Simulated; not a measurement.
Computed results, one entry a study.

**Tc of P2W (Cmc2_1) from its phonons**

Symmetry: Cmc2_1, No. 36, orthorhombic system. Conventional cell: a = 3.151 Å, b = 11.137 Å, c = 4.951 Å, α = 90.00°, β = 90.00°, γ = 90.00°. Nearest to P lie 1 P at 2.16 Å and 4 W at 2.48 Å. P has 1 P at 2.16 Å and 3 W at 2.48 Å nearest. Nearest to W lie 7 P at 2.48 Å. Farther neighbours are not listed.

```xyz
6
Lattice="1.5754 -5.5684 0.0000 1.5754 5.5684 0.0000 0.0000 0.0000 4.9514" Properties=species:S:1:pos:R:3 pbc="T T T"
P     1.5754   -0.7809    0.5808
P     1.5754    0.7809    3.0565
P     1.5754   -2.2613    3.9577
P     1.5754    2.2613    1.4820
W     1.5754   -4.5302    0.0019
W     1.5754    4.5302    2.4776
```

```yaml
method: DFT PBEsol, scalar-relativistic, plane waves, PAW; PAW set soft_1
program: unnamed code
settings_of_one_run: cutoff 420 eV, 12×12×9 k-mesh, Methfessel-Paxton occupations, smearing width 0.2 eV, 16×16×12 scattering mesh, 4×4×3 q-mesh, PAW set soft 1
cost: 7 runs, 9.4 min in all on 1 × NVIDIA GB200 with 16 threads of Arm Neoverse V2, shared host (the runs of this entry)
notes: The program’s warnings: phonon interpolation lacks quadrupole term. The resistivity is not converged: the component that moves most changes by 16 % between the two finest meshes at 300 K. No spin–orbit coupling, which matters for W. By the run’s own test λ is not converged in the fine mesh: it moves by 11 % between the two finest, and by up to 23 % in the other runs. The run’s transport test calls it not converged in the mesh; ρ(300 K) moves by 16 % in the component that moves most. In 2 of the runs shown, the last among them, the self-energy step met imaginary modes and the program fell back to plain Fourier phonons, a sign of a lattice near an instability that the q mesh may not hold. μ* is a typed number, phonons are harmonic, and spin fluctuations are left out; with λ this near or under μ*(1 + 0.62 λ), the formulas give Tc only to its order of magnitude, or none.
meshes: q 4×4×3, k 12×12×9, scattering 16×16×12
coupling_constant_lambda: 0.198
log_mean_phonon_energy_omega_log: 25.4 meV
```

In the last run (PBEsol, q 4×4×3, k 12×12×9, scattering 16×16×12), with λ = 0.20 and ħω_log = 25.4 meV, Tc at μ* = 0.13 is under 1 mK by the formulas. In that run Allen and Dynes's formula gives no transition above 0.05 K at μ* = 0.10 or more.

### MoPRu (Pnma): Migdal–Eliashberg transition temperature

It takes space group Pnma (No. 62, orthorhombic). The conventional cell has a = 5.973 Å, b = 3.851 Å, c = 6.916 Å, α = 90.00°, β = 90.00°, γ = 90.00°. Nearest to Mo lie 5 P at 2.41 to 2.76 Å. Nearest to P lie 4 Ru at 2.28 to 2.39 Å and 5 Mo at 2.41 to 2.76 Å. Nearest to Ru lie 4 P at 2.28 to 2.39 Å. Farther neighbours are not listed.

```yaml
method: DFT PBEsol, scalar-relativistic, plane waves, PAW; PAW set soft_1
program: unnamed code
settings_of_one_run: cutoff 420 eV, 6×8×6 k-mesh, Methfessel-Paxton occupations, smearing width 0.2 eV, 8×16×8 scattering mesh, 2×4×2 q-mesh, PAW set soft 1
cost: 7 runs, 17 min in all on 1 × NVIDIA GB200 with 16 threads of Arm Neoverse V2, shared host (the runs of this entry)
notes: The program’s warnings: phonon interpolation lacks quadrupole term. The resistivity is not converged: the component that moves most changes by 28 % between the two finest meshes at 300 K. The run’s transport test calls it not converged in the mesh; ρ(300 K) moves by 28 % in the component that moves most. μ* is a typed number, phonons are harmonic, and spin fluctuations are left out; at μ* = 0.13 McMillan’s formula turns 1 % in λ into about 4.5 % in Tc.
meshes: q 2×4×2, k 6×8×6, scattering 8×16×8
coupling_constant_lambda: 0.532
log_mean_phonon_energy_omega_log: 21.4 meV
allen_dynes_tc_at_mu_star_0p1: 3.9 K
allen_dynes_tc_at_mu_star_0p13: 2.49 K
anisotropic_eliashberg_tc_at_mu_star_0p1: 3.74 K
anisotropic_eliashberg_tc_at_mu_star_0p13: 2.39 K
```

In the last run (PBEsol, q 2×4×2, k 6×8×6, scattering 8×16×8), with λ = 0.53 and ħω_log = 21.4 meV, Tc at μ* = 0.13 is 2.4 K by McMillan's formula, 2.5 K by Allen and Dynes's and 2.4 K by the anisotropic Eliashberg equations. Measured: transition temperature: 15.5 K (literature Tc; quoted in “Superconductivity at 3.1 K in the orthorhombic ternary silicide ScRuSi”, 2017, arxiv:1711.05474). At μ* = 0.13 the calculation gives 2.4 K, far below it; λ may be underestimated on these meshes, μ* may be smaller, or the pairing may not be by phonons alone.

## Tc of Mo2C (Pbcn) from its phonons

Symmetry: Pbcn, No. 60, orthorhombic system. Conventional cell: a = 4.714 Å, b = 5.998 Å, c = 5.175 Å, α = 90.00°, β = 90.00°, γ = 90.00°. Mo has 3 C at 2.09 to 2.11 Å nearest. C has 6 Mo at 2.09 to 2.11 Å nearest. Farther neighbours are not listed.

```xyz
12
Lattice="4.7142 0.0000 0.0000 0.0000 5.9980 0.0000 0.0000 0.0000 5.1755" Properties=species:S:1:pos:R:3 pbc="T T T"
Mo    1.1585    0.7342    0.4123
Mo    1.1986    2.2648    3.0001
Mo    3.5155    2.2648    4.7631
Mo    3.5557    0.7342    2.1754
Mo    3.5557    5.2638    4.7631
Mo    3.5155    3.7332    2.1754
Mo    1.1986    3.7332    0.4123
Mo    1.1585    5.2638    3.0001
C     0.0000    2.2628    1.2939
C     2.3571    0.7362    3.8816
C     0.0000    3.7352    3.8816
C     2.3571    5.2618    1.2939
```

```yaml
method: DFT PBEsol, scalar-relativistic, plane waves, PAW; PAW set soft_1
program: unnamed code
settings_of_one_run: cutoff 420 eV, 9×6×6 k-mesh, Methfessel-Paxton occupations, smearing width 0.2 eV, 12×8×12 scattering mesh, 3×2×3 q-mesh, PAW set soft 1
cost: 7 runs, 16 min in all on 1 × NVIDIA GB200 with 16 threads of Arm Neoverse V2, shared host (the runs of this entry)
notes: The program’s warnings: image ties in doubt and phonon interpolation lacks quadrupole term. The resistivity is not converged: the component that moves most changes by 14 % between the two finest meshes at 300 K. By the run’s own test λ is not converged in the fine mesh: it moves by 7 % between the two finest, and by up to 21 % in the other runs. The run’s transport test calls it not converged in the mesh; ρ(300 K) moves by 14 % in the component that moves most. μ* is a typed number, phonons are harmonic, and spin fluctuations are left out; at μ* = 0.13 McMillan’s formula turns 1 % in λ into about 3.5 % in Tc.
meshes: q 3×2×3, k 9×6×6, scattering 12×8×12
coupling_constant_lambda: 0.620
log_mean_phonon_energy_omega_log: 24.2 meV
allen_dynes_tc_at_mu_star_0p1: 7.32 K
allen_dynes_tc_at_mu_star_0p13: 5.24 K
anisotropic_eliashberg_tc_at_mu_star_0p1: 6.68 K
anisotropic_eliashberg_tc_at_mu_star_0p13: 4.72 K
```

In the last run (PBEsol, q 3×2×3, k 9×6×6, scattering 12×8×12), with λ = 0.62 and ħω_log = 24.2 meV, Tc at μ* = 0.13 is 5.1 K by McMillan's formula, 5.2 K by Allen and Dynes's and 4.7 K by the anisotropic Eliashberg equations. Allen and Dynes's formula meets the measured 3.2 K at μ* near 0.17.

[Logs are printed without paths, hosts, clocks, repeated set-up lines and the standing remarks that a program may print on its own settings, such as how far it seeks lower states.]

[Hosts, paths, dates, database ids (printed as entryN), source tags and the programs' standing remarks are cut or masked in the printed files.]
